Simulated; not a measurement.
# One crystal, many levels of theory: TiO2 (P3_121), part 2 of 2

Wanted: a ladder of band gaps for TiO2 (P3_121), cheapest first.

Density functionals, hybrids and G0W0, plane waves, PAW. Known limits of the many-body steps: not at the basis limit; coarse k mesh.

So far. Step 4 (PBE0 on the 6×6×2 mesh): The gap stands +2.53 eV against LDA. Step 5 (G0W0@LDA, 6×6×2 mesh, 683 empty bands, screening to 160 …): The gap on the mesh goes from 3.65 eV to 5.98 eV, a correction of +2.33 eV. Between the two edge states, bare exchange in place of the xc potential would open the gap by 13.38 eV, and correlation takes back 11.05 eV.

In doubt: masses and optical values from hybrid runs of this build are listed as unsure (steps 6, 7), which bears on the screening that GW takes from such a start.

### Step 6. G0W0@HSE06, 6×6×2 mesh, 317 empty bands, screening to 96 eV

The same correction from a different start measures what one shot leaves open. Bands and cutoff are not those of the step before, so part of the change comes from them.

This step: G0W0 on HSE06, plane waves, PAW.

Input file input.yaml:

```yaml
crystal:
  lattice:
    - [5.291, 0.0, 0.0]
    - [-2.6455, 4.5821404114, 0.0]
    - [0.0, 0.0, 6.133]
  atoms:
    - { symbol: Ti, position: [0.4584369692, 0.0, 0.3333333333] }
    - { symbol: Ti, position: [0.0, 0.4584369692, 0.6666666667] }
    - { symbol: Ti, position: [0.5415630308, 0.5415630308, 0.0] }
    - { symbol: O, position: [0.4119210658, 0.2878300503, 0.2237616203] }
    - { symbol: O, position: [0.7121699497, 0.1240910155, 0.5570949537] }
    - { symbol: O, position: [0.8759089845, 0.5880789342, 0.890428287] }
    - { symbol: O, position: [0.2878300503, 0.4119210658, 0.7762383797] }
    - { symbol: O, position: [0.1240910155, 0.7121699497, 0.4429050463] }
    - { symbol: O, position: [0.5880789342, 0.8759089845, 0.109571713] }
kpoints:
  mp_grid: { grid: [6, 6, 2] }
hamiltonian:
  xc: hse06
scf:
  occupations: { method: fixed }
gw:
  n_empty_bands: 317
  ecut_chi: 96
  qp_bands: [v3, c3]
  qp_kpoints: band_edges
  screening: { model: contour_deformation }
```

Command:

```bash
> dft run input.yaml --threads 3 --pin off --max-ram 92160MiB --backend cuda --events-out ev --progress --plain --runs-dir out --devices 1 --max-vram 13GiB  # rebuilt from the run's record
```

Numbers of over 12 decimals in the logs are rounded to 6 here.

What it wrote:

```text
GPUs: using 1 of 1 available (devices: 1).
[...]
GPU FFT provider: cuFFT
GPU libraries: cuBLAS 13.8.2, cuFFT 12.4.0, cuSOLVER 12.3.4
Crystal: 9 atoms, lattice volume = 148.689 Å³
Basis set: ecut = 420 eV, 2943 PW (Γ)
Bands: 45, of which v1, the nominal top of the filled ones, is band 36 counted from 1 (35 counted from 0)
Symmetry: 6 space group operations
[...]
k-points: 14 of 72 (time reversal used)
[...]
1    34      1.1433   -25.5474     4.1447   -21.4761  0.7673     1.2167     1.2167  root
     1    35      1.1433   -25.5474     4.1447   -21.4761  0.7673     1.2167     1.2167  root
[...]
13    36      0.9147   -25.4111     4.1775   -21.2732  0.7673     0.9542     0.9542  root
    13    37      7.5860   -13.3832    -5.7148   -20.3016  0.7681     8.8099     8.7894  root
    13    38      7.5860   -13.3832    -5.7148   -20.3016  0.7681     8.8099     8.7894  root
    13    39      7.6387   -13.5639    -5.8812   -20.6692  0.7651     8.8843     8.8628  root
[key lines of the parts left out:]
Free energy (F): -10913.152071 eV
Fermi energy:    1.222222 eV
```

Wall time 87 s (1 × NVIDIA H100 80GB HBM3 (shared by 6 runs) with 3 threads of AMD EPYC 7R13 (Zen 3), shared host); peak memory 2.2 GiB; 2 min of CPU time.

Numbers from this step:

| Item | Value |
| --- | --- |
| bands summed | 353 |
| RPA ε∞ on this mesh (eigenvalues) | 2.898, 2.898, 3.146 |
| plane waves in the screening matrix | 315 |
| G0W0 gap on the mesh | 6.517 eV |
| k of the valence top | 0, -0.5, 0 |
| k of the conduction bottom | 0, 0, -0.5 |
| starting gap on the mesh | 5.419 eV |
| least direct G0W0 gap on the computed points | 6.597 eV |

Against the run with 6×6×2 mesh, 683 empty bands, screening to 160 eV on LDA, the gap moves by +0.54 eV, while the start moved by +1.76 eV.

### Step 7. G0W0@PBE0, 6×6×2 mesh, 317 empty bands, screening to 96 eV

This step: G0W0 on PBE0, plane waves, PAW.

input.yaml, as its differences from that of step 6:

```diff
@@ -18,3 +18,3 @@
 hamiltonian:
-  xc: hse06
+  xc: pbe0
 scf:
```

What it wrote:

```text
GPUs: using 1 of 1 available (devices: 1).
[...]
GPU FFT provider: cuFFT
GPU libraries: cuBLAS 13.8.2, cuFFT 12.4.0, cuSOLVER 12.3.4
Crystal: 9 atoms, lattice volume = 148.689 Å³
Basis set: ecut = 420 eV, 2943 PW (Γ)
Bands: 45, of which v1, the nominal top of the filled ones, is band 36 counted from 1 (35 counted from 0)
Symmetry: 6 space group operations
[...]
k-points: 14 of 72 (time reversal used)
[...]
1    34      0.7471   -25.5516     3.9938   -21.8780  0.7811     1.0663     1.0673  root
     1    35      0.7471   -25.5516     3.9938   -21.8780  0.7811     1.0663     1.0673  root
[...]
13    36      0.5140   -25.4145     4.0227   -21.6791  0.7813     0.8005     0.8013  root
    13    37      7.9659   -13.3638    -5.5281   -19.8875  0.7823     8.9731     8.9615  root
    13    38      7.9659   -13.3638    -5.5281   -19.8875  0.7823     8.9731     8.9615  root
    13    39      8.0194   -13.5494    -5.6914   -20.2609  0.7793     9.0517     9.0393  root
[key lines of the parts left out:]
Free energy (F): -10914.356759 eV
Fermi energy:    0.826395 eV
```

Wall time 78 s (1 × NVIDIA H100 80GB HBM3 (shared by 6 runs) with 3 threads); peak memory 2.2 GiB; 1.8 min of CPU time.

This step gave:

- bands summed: 353
- RPA ε∞ on this mesh (eigenvalues): 2.757, 2.757, 2.976
- plane waves in the screening matrix: 315
- G0W0 gap on the mesh: 6.827 eV
- k of the valence top: 0, -0.5, 0
- k of the conduction bottom: 0, 0, -0.5
- starting gap on the mesh: 6.184 eV
- least direct G0W0 gap on the computed points: 6.908 eV

Against the run with 6×6×2 mesh, 317 empty bands, screening to 96 eV on HSE06, the gap moves by +0.31 eV, while the start moved by +0.77 eV.

### Step 8. All levels together

Times are wall times on 1 × NVIDIA H100 80GB HBM3 (shared by 6 runs) with 3 threads of AMD EPYC 7R13 (Zen 3), shared host, good to a factor of about two. G0W0 rows are gaps on the mesh, lowered by the amount that the mesh misses the start's edges, a rough step that assumes the same correction there, and left as they are where G0W0 moved an edge. Each GW time includes its own self-consistent start, and the row with a band path holds that path's cost.

```tsv
level	mesh	empty bands, cutoff	gap (eV)	least direct gap (eV)	time
LDA	6×6×4	-	3.65	3.72	10 s
HSE06	6×6×2	-	5.42	5.48	42 s
PBE0	6×6×2	-	6.18	6.24	31 s
G0W0@LDA	6×6×2	683, 160 eV	5.98	-	2.3 min
G0W0@HSE06	6×6×2	317, 96 eV	6.52	-	87 s
G0W0@PBE0	6×6×2	317, 96 eV	6.83	-	78 s
```

### Step 9. What came out

| Item | Value |
| --- | --- |
| LDA | 3.65 eV |
| HSE06 | 5.42 eV |
| PBE0 | 6.18 eV |
| G0W0@LDA | 5.98 eV (719 bands) |
| G0W0@HSE06 | 6.52 eV (353 bands) |
| G0W0@PBE0 | 6.83 eV (353 bands) |
| how G0W0 is read | gap on the mesh, lowered by the amount that the mesh misses the start's edges, a rough step that assumes the same correction there |
| known limits | not at the basis limit; coarse k mesh |

The lowest rung within 0.25 eV of G0W0@LDA is PBE0 (6.18 eV), though that yardstick moves with the start of G0W0. Of the functionals, PBE0 lies nearest G0W0@LDA (+0.20 eV), at 0.23 times its time. The G0W0 values span 0.85 eV over their starting points, which themselves span 2.53 eV; the highest and lowest are at different counts of bands, so the spread is not like for like. PBE0 lies 0.77 eV above HSE06, from the long-range exchange that HSE06 screens away. The G0W0 rows differ in bands and cutoff, so their differences hold a basis part of either sign. Bands and cutoff are finite, so the gap is not at the basis limit. The miss can reach some tenths of an eV and take either sign; the mesh is an error of its own. The 6×6×2 mesh is coarse for this cell (its supercell is 12 Å along the shortest edge). The RPA ε∞ on it, from the LDA start, is 3.67 and 4.09; such meshes misread the long-range screening, most where the gap is narrow.

[Paths, hosts, dates, memory and timing lines, banners, echoed tables and standing remarks are left out of the program output.]

[Logs are printed without paths, hosts, clocks, repeated set-up lines and the standing remarks that a program may print on its own settings, such as how far it seeks lower states.]

[Runs of the session that timed out or met a known fault of the program may be left out.]

[Cells called generated may have been cut or substituted from an entry of the Crystallography Open Database or the Materials Project.]

[Hosts, paths, dates, database ids (printed as entryN), source tags and the programs' standing remarks are cut or masked in the printed files.]
